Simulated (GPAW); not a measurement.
Records of electronic-structure calculations.

```json
{"subject": "Ca2Ge (Fm-3m): one start, several treatments of the self-energy", "lattice_ang": [[-0.0, 3.5937, 3.5937], [3.5937, -0.0, 3.5937], [3.5937, 3.5937, -0.0]], "atoms": [["Ca", 0.75, 0.75, 0.75], ["Ca", 0.25, 0.25, 0.25], ["Ge", 0.0, 0.0, 0.0]], "method": "DFT, LDA, plane waves, PAW (and 3 further levels or steps)", "program": "GPAW 26.7.0", "settings_of_one_run": "cutoff 450 eV, GPAW PAW setups 1.2.1 data release, 4×4×4 k-mesh, nbands 322", "cost": "6 runs, 6.8 min in all on 4 MPI ranks of Arm Neoverse V2, shared host (the runs of this entry)", "notes": "The cell and positions are those that the Materials Project relaxed with its own functionals (PBE, PBE+U or r2SCAN), kept fixed. Limits: no spin-orbit coupling. Bands and cutoff are finite, so the gap is not at the basis limit. The miss can reach some tenths of an eV and take either sign; the mesh is an error of its own. The program warns of a poor linear fit in the extrapolation of some level, so the extrapolated values are rough. The 4×4×4 mesh is coarse for this cell, which bears on the long-range parts of exchange and screening.", "results": {"g0w0_godby_needs_plasmon_pole": "1.045 eV", "one_shot_hse06": "1.170 eV", "g0w0_extrapolated_in_the_cutoff": "1.144 eV", "one_shot_pbe0": "1.765 eV", "g0w0_full_frequency_hilbert_transform": "1.065 eV", "known_limits": "not at the basis limit; no spin-orbit coupling; coarse k mesh"}}
```

[Paths, hosts, dates, memory and timing lines, banners, echoed tables and standing remarks are left out of the program output.]

[Logs are printed without paths, hosts, clocks, repeated set-up lines and the standing remarks that a program may print on its own settings, such as how far it seeks lower states.]

[Runs of the session that timed out or met a known fault of the program may be left out.]

[Hosts, paths, dates, database ids (printed as entryN), source tags and the programs' standing remarks are cut or masked in the printed files.]
